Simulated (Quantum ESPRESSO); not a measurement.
# Magnetic state of Nd2O3 from several starts, part 2 of 2

Aim: find out which collinear order of Nd2O3 costs least.

Quantum ESPRESSO 7.5; PBE with U = 3.6 eV on Nd f (atomic projectors); plane waves with SSSP 1.3 efficiency PBE potentials, no spin-orbit coupling.

So far, absolute magnetization (μB): step 2 (start 1: ferro ++) 6.37.

### Step 3. Run 2, typed as antiferro +−

Contents of pw.in:

```
&CONTROL
  calculation = 'scf'
  prefix = 'pwscf'
  outdir = './tmp'
  pseudo_dir = './pseudo'
  disk_io = 'nowf'
/
&SYSTEM
  ibrav = 0
  nat = 5
  ntyp = 3
  ecutwfc = 55
  ecutrho = 440
  nbnd = 32
  occupations = 'smearing'
  smearing = 'fd'
  degauss = 0.00734986
  nspin = 2
  starting_magnetization(1) = 0.2143
  starting_magnetization(2) = -0.2143
  starting_magnetization(3) = 0
/
&ELECTRONS
  conv_thr = 1d-08
  electron_maxstep = 150
  mixing_beta = 0.3
/
ATOMIC_SPECIES
Nd1   144.2420 Nd.paw.z_14.atompaw.wentzcovitch.v1.2.upf
Nd2   144.2420 Nd.paw.z_14.atompaw.wentzcovitch.v1.2.upf
O      15.9990 O.pbe-n-kjpaw_psl.0.1.UPF
CELL_PARAMETERS bohr
   7.2700831529    0.0000000000    0.0000000000
  -3.6350415766    6.2960766980    0.0000000000
   0.0000000000    0.0000000000   11.3769363192
ATOMIC_POSITIONS crystal
Nd1     0.6666666700    0.3333333300    0.7521399400
Nd2     0.3333333300    0.6666666700    0.2478600600
O       0.6666666700    0.3333333300    0.3548371600
O       0.3333333300    0.6666666700    0.6451628400
O       0.0000000000    0.0000000000    0.0000000000
K_POINTS automatic
6 6 6 0 0 0
HUBBARD {atomic}
U Nd1-4f 3.6000
U Nd2-4f 3.6000
```

Started as:

```console
OMP_NUM_THREADS=1 mpirun -n 4 pw.x -nk 4 -in pw.in > pw.out
```

What it wrote:

```text
[banner, memory and clock lines left out]
Program PWSCF v.7.5 starts

     file Nd.paw.z_14.atompaw.wentzcovitch.v1.2.upf: wavefunction(s)  6S 0P 5D 0D 0F renormalized
     file Nd.paw.z_14.atompaw.wentzcovitch.v1.2.upf: wavefunction(s)  6S 0P 5D 0D 0F renormalized
     file O.pbe-n-kjpaw_psl.0.1.UPF: wavefunction(s)  2P renormalized
     Message from routine setup:
     using ibrav=0 with symmetry is DISCOURAGED, use correct ibrav instead

     bravais-lattice index     =            0
     lattice parameter (alat)  =       7.2701  a.u.
     unit-cell volume          =     520.7565 (a.u.)^3
     number of atoms/cell      =            5
     number of atomic types    =            3
     number of electrons       =        46.00
     number of Kohn-Sham states=           32
     kinetic-energy cutoff     =      55.0000  Ry
     charge density cutoff     =     440.0000  Ry
     scf convergence threshold =      1.0E-08
     mixing beta               =       0.3000
     number of iterations used =            8  plain     mixing
     Exchange-correlation= SLA  PW   PBX  PBC
                           (   1   4   3   4   0   0   0)
     Hubbard projectors: atomic
     Hubbard parameters of DFT+U (Dudarev formulation) in eV:
     U(Nd1-4f) =  3.6000
     U(Nd2-4f) =  3.6000

     Internal variables: lda_plus_u =T, lda_plus_u_kind = 0

     Internal variables: orbital_resolved =F, hub_pot_fix =F, apply_U = F

     celldm(1)=   7.270083  celldm(2)=   0.000000  celldm(3)=   0.000000
     celldm(4)=   0.000000  celldm(5)=   0.000000  celldm(6)=   0.000000

     crystal axes: (cart. coord. in units of alat)
               a(1) = (   1.000000   0.000000   0.000000 )
               a(2) = (  -0.500000   0.866025   0.000000 )
               a(3) = (   0.000000   0.000000   1.564898 )

     reciprocal axes: (cart. coord. in units 2 pi/alat)
               b(1) = (  1.000000  0.577350 -0.000000 )
               b(2) = (  0.000000  1.154701  0.000000 )
               b(3) = (  0.000000 -0.000000  0.639019 )

     PseudoPot. # 1 for Nd read from file:
     Nd.paw.z_14.atompaw.wentzcovitch.v1.2.upf
     Pseudo is Projector augmented-wave + core cor, Zval = 14.0

     PseudoPot. # 2 for Nd read from file:
     Nd.paw.z_14.atompaw.wentzcovitch.v1.2.upf
     Pseudo is Projector augmented-wave + core cor, Zval = 14.0

     PseudoPot. # 3 for O  read from file:
     O.pbe-n-kjpaw_psl.0.1.UPF
     Pseudo is Projector augmented-wave + core cor, Zval =  6.0

     atomic species   valence    mass     pseudopotential
     Nd1              14.00   144.24200     Nd( 1.00)
     Nd2              14.00   144.24200     Nd( 1.00)
     O                 6.00    15.99900     O ( 1.00)

     Starting magnetic structure
     atomic species   magnetization
     Nd1             0.214
     Nd2            -0.214
     O               0.000

      6 Sym. Ops. (no inversion) found

   Cartesian axes

     site n.     atom                  positions (alat units)
         1        Nd1    tau(   1) = (   0.5000000   0.2886751   1.1770221  )
         2        Nd2    tau(   2) = (  -0.0000000   0.5773503   0.3878756  )
         3        O      tau(   3) = (   0.5000000   0.2886751   0.5552839  )
         4        O      tau(   4) = (  -0.0000000   0.5773503   1.0096138  )
         5        O      tau(   5) = (   0.0000000   0.0000000   0.0000000  )

     number of k points=    34  Fermi-Dirac smearing, width (Ry)=  0.0073
                       cart. coord. in units 2pi/alat
        k(    1) = (   0.0000000   0.0000000   0.0000000), wk =   0.0046296
        k(    2) = (   0.0000000   0.0000000   0.1065032), wk =   0.0092593
        k(    3) = (   0.0000000   0.0000000   0.2130065), wk =   0.0092593
        k(    4) = (   0.0000000   0.0000000  -0.3195097), wk =   0.0046296
        k(    5) = (   0.0000000   0.1924501   0.0000000), wk =   0.0277778
        [... 29 further k-points ...]

     Dense  grid:    81177 G-vectors     FFT dimensions: (  50,  50,  75)

     Smooth grid:    28721 G-vectors     FFT dimensions: (  36,  36,  54)

     Generating pointlists ...
     new r_m :   0.2480 (alat units)  1.8027 (a.u.) for type    1
     new r_m :   0.2480 (alat units)  1.8027 (a.u.) for type    2
     new r_m :   0.2480 (alat units)  1.8027 (a.u.) for type    3

     Initial potential from superposition of free atoms

     starting charge      45.9876, renormalised to      46.0000

     STARTING HUBBARD OCCUPATIONS:

     =================== HUBBARD OCCUPATIONS ===================
     ------------------------ ATOM    1 ------------------------
     Tr[ns(  1)] (up, down, total) =   3.00000  0.00000  3.00000
     Atomic magnetic moment for atom   1 =   3.00000
     [... lines left out ...]
     ------------------------ ATOM    2 ------------------------
     Tr[ns(  2)] (up, down, total) =   0.00000  3.00000  3.00000
     Atomic magnetic moment for atom   2 =  -3.00000
     [... lines left out ...]
     Number of occupied Hubbard levels =    6.0000

     Atomic wfc used for Hubbard projectors are NOT orthogonalized

     Starting wfcs are   76 randomized atomic wfcs
     Checking if some PAW data can be deallocated...

     Self-consistent Calculation

     iteration #  1     ecut=    55.00 Ry     beta= 0.30
     Davidson diagonalization with overlap
     ethr =  1.00E-02,  avg # of iterations =  1.8

     =================== HUBBARD OCCUPATIONS ===================
     ------------------------ ATOM    1 ------------------------
     Tr[ns(  1)] (up, down, total) =   3.50375  0.08552  3.58928
     Atomic magnetic moment for atom   1 =   3.41823
     [... lines left out ...]
     ------------------------ ATOM    2 ------------------------
     Tr[ns(  2)] (up, down, total) =   0.08528  2.57266  2.65793
     Atomic magnetic moment for atom   2 =  -2.48738
     [... lines left out ...]
     Number of occupied Hubbard levels =    6.2472

     total energy              =   -1199.43771403 Ry
     estimated scf accuracy    <       2.07638476 Ry

     total magnetization       =     0.95 Bohr mag/cell
     absolute magnetization    =     6.10 Bohr mag/cell

     iteration #  2     ecut=    55.00 Ry     beta= 0.30
     Davidson diagonalization with overlap
     ethr =  4.51E-03,  avg # of iterations =  4.1

     total energy              =   -1199.03335138 Ry
     estimated scf accuracy    <      20.24994368 Ry

     total magnetization       =    -6.11 Bohr mag/cell
     absolute magnetization    =     7.28 Bohr mag/cell

     [... further iterations left out ...]

     iteration # 59     ecut=    55.00 Ry     beta= 0.30
     Davidson diagonalization with overlap
     ethr =  8.85E-11,  avg # of iterations =  3.9

     total energy              =   -1200.46839414 Ry
     estimated scf accuracy    <       0.00000001 Ry

     total magnetization       =    -0.00 Bohr mag/cell
     absolute magnetization    =     6.13 Bohr mag/cell

     iteration # 60     ecut=    55.00 Ry     beta= 0.30
     Davidson diagonalization with overlap
     ethr =  2.29E-11,  avg # of iterations =  3.0

     Magnetic moment per site  (integrated on atomic sphere of radius R)
     atom   1 (R=0.248)  charge=  9.3784  magn=  2.8700
     atom   2 (R=0.248)  charge=  9.3806  magn= -2.8724
     atom   3 (R=0.248)  charge=  6.1920  magn=  0.0163
     atom   4 (R=0.248)  charge=  6.1935  magn= -0.0157
     atom   5 (R=0.248)  charge=  6.0203  magn=  0.0055

     End of self-consistent calculation

     =================== HUBBARD OCCUPATIONS ===================
     ------------------------ ATOM    1 ------------------------
     Tr[ns(  1)] (up, down, total) =   3.10007  0.12243  3.22250
     Atomic magnetic moment for atom   1 =   2.97764
     [... lines left out ...]
     ------------------------ ATOM    2 ------------------------
     Tr[ns(  2)] (up, down, total) =   0.12218  3.10979  3.23197
     Atomic magnetic moment for atom   2 =  -2.98761
     [... lines left out ...]
     Number of occupied Hubbard levels =    6.4545

     [... lines left out ...]
     the Fermi energy is    12.3102 ev

!    total energy              =   -1200.46839416 Ry
     total all-electron energy =     -1527.009071 Ry
     estimated scf accuracy    <          3.5E-09 Ry
     smearing contrib. (-TS)   =      -0.00000003 Ry
     internal energy E=F+TS    =   -1200.46839413 Ry

     The total energy is F=E-TS. E is the sum of the following terms:
     one-electron contribution =     -49.63312618 Ry
     hartree contribution      =      64.96732216 Ry
     xc contribution           =     -50.86894010 Ry
     ewald contribution        =    -276.93813444 Ry
     Hubbard energy            =       0.06033620 Ry
     one-center paw contrib.   =    -888.05585177 Ry

     total magnetization       =    -0.00 Bohr mag/cell
     absolute magnetization    =     6.13 Bohr mag/cell

     convergence has been achieved in  60 iterations
```

It took 6.1 min on 4 MPI ranks of Intel Xeon Platinum 8375C at 2.90GHz (Ice Lake), shared host; peak memory 1.4 GiB.

Spin moment in the atom's sphere by atom:

| atom | spin moment in the atom's sphere (μB) |
| --- | --- |
| Nd1 | 2.87 |
| Nd2 | -2.87 |
| O3 | 0.02 |
| O4 | -0.02 |
| O5 | 0.01 |

Read from the output:

* smearing term TS: 3.44e-7 eV
* magnetization: 0 μB
* absolute magnetization: 6.13 μB
* final state: antiferromagnetic

### Step 4. Run 3 (no spin polarisation)

Contents of pw.in:

```
&CONTROL
  calculation = 'scf'
  prefix = 'pwscf'
  outdir = './tmp'
  pseudo_dir = './pseudo'
  disk_io = 'nowf'
/
&SYSTEM
  ibrav = 0
  nat = 5
  ntyp = 2
  ecutwfc = 55
  ecutrho = 440
  nbnd = 32
  occupations = 'smearing'
  smearing = 'fd'
  degauss = 0.00734986
/
&ELECTRONS
  conv_thr = 1d-08
  electron_maxstep = 150
  mixing_beta = 0.3
/
ATOMIC_SPECIES
Nd    144.2420 Nd.paw.z_14.atompaw.wentzcovitch.v1.2.upf
O      15.9990 O.pbe-n-kjpaw_psl.0.1.UPF
CELL_PARAMETERS bohr
   7.2700831529    0.0000000000    0.0000000000
  -3.6350415766    6.2960766980    0.0000000000
   0.0000000000    0.0000000000   11.3769363192
ATOMIC_POSITIONS crystal
Nd      0.6666666700    0.3333333300    0.7521399400
Nd      0.3333333300    0.6666666700    0.2478600600
O       0.6666666700    0.3333333300    0.3548371600
O       0.3333333300    0.6666666700    0.6451628400
O       0.0000000000    0.0000000000    0.0000000000
K_POINTS automatic
6 6 6 0 0 0
HUBBARD {atomic}
U Nd-4f 3.6000
```

What it wrote:

```text
     [... lines left out ...]
Program PWSCF v.7.5 starts
     [... lines left out ...]
     number of atoms/cell      =            5
     [... lines left out ...]
     number of electrons       =        46.00
     number of Kohn-Sham states=           32
     kinetic-energy cutoff     =      55.0000  Ry
     charge density cutoff     =     440.0000  Ry
     scf convergence threshold =      1.0E-08
     [... lines left out ...]
     12 Sym. Ops., with inversion, found
     [... lines left out ...]
     number of k points=    34  Fermi-Dirac smearing, width (Ry)=  0.0073
     [... lines left out ...]
     iteration # 55     ecut=    55.00 Ry     beta= 0.30
     [... lines left out ...]
     Tr[ns(  1)] =   3.27914
     [... lines left out ...]
     Tr[ns(  2)] =   3.27914
     [... lines left out ...]
     the Fermi energy is    12.6632 ev
!    total energy              =   -1199.84480196 Ry
     [... lines left out ...]
     estimated scf accuracy    <          2.1E-09 Ry
     smearing contrib. (-TS)   =      -0.03678254 Ry
     [... lines left out ...]
     convergence has been achieved in  55 iterations
```

Wall time 2.6 min (4 MPI ranks); peak memory 1.2 GiB.

Read from the output:

| Item | Value |
| --- | --- |
| smearing term TS | 0.5005 eV |
| final state | non-magnetic (no spin polarisation) |

### Step 5. The states side by side

An order is kept where moments of 0.15 μB or more survive with the typed signs; meshes match where a doubled cell samples the same k points as the first cell.

Orders:

| start | final state | typed order kept | energy over the lowest (meV a seeded atom) | largest site moment (μB) | net moment (μB a cell of the first run) | mesh matched | CPU time (s) |
| --- | --- | --- | --- | --- | --- | --- | --- |
| ferro ++ | ferromagnetic | yes | 1290 | 2.897 | 6 | yes | 1049 |
| antiferro +- | antiferromagnetic | yes | 0 | 2.872 | 0 | yes | 1473 |
| no spin polarisation | non-magnetic | - | 4242 | 0 | 0 | yes | 629.4 |

### Step 6. Fillings of the first corrected shells

| start | type | spin | occupation numbers |
| --- | --- | --- | --- |
| ferro ++ | Nd | up | 0.025 0.025 0.047 0.531 0.531 0.996 0.999 |
| ferro ++ | Nd | down | 0.011 0.013 0.013 0.013 0.016 0.016 0.036 |
| ferro ++ | Nd | up | 0.025 0.025 0.047 0.531 0.531 0.996 0.999 |
| ferro ++ | Nd | down | 0.011 0.013 0.013 0.013 0.016 0.016 0.036 |
| antiferro +- | Nd1 | up | 0.019 0.019 0.020 0.045 0.998 0.999 0.999 |
| antiferro +- | Nd1 | down | 0.011 0.014 0.014 0.016 0.016 0.016 0.037 |
| antiferro +- | Nd2 | up | 0.012 0.012 0.012 0.014 0.017 0.017 0.037 |
| antiferro +- | Nd2 | down | 0.015 0.023 0.023 0.052 0.998 0.998 1.000 |

### Step 7. Results

```json
{"moments, largest by run": "2.90, 2.87, 0 μB", "spread of the energies of the runs with moments": "1290 meV a seeded atom"}
```

In words: Under a U these runs seem to end in unlike orbital states: the fillings of their corrected shells differ, or their energies lie too far apart for exchange alone. The differences are then no exchange energies, and the ranking says little of the magnetic order. Seeding all runs from one set of occupation matrices is the usual remedy. Open 4f shells have many stationary orbital fillings, so the state need not be the lowest, and spin-only moments miss the orbital part. Energies are free energies at an electronic temperature of 1160 K, which lowers moments and differences where the moments are itinerant.

[Logs and program files are shortened in this print: banners, set-up blocks, solver, clock and traceback lines can be left out without a mark of their own.]

[Logs are printed without paths, hosts, clocks, repeated set-up lines and the standing remarks that a program may print on its own settings, such as how far it seeks lower states.]

[Hosts, paths, dates, database ids (printed as entryN), source tags and the programs' standing remarks are cut or masked in the printed files.]

[Where a cell is said to come from a database of computed structures, the database is the Materials Project.]
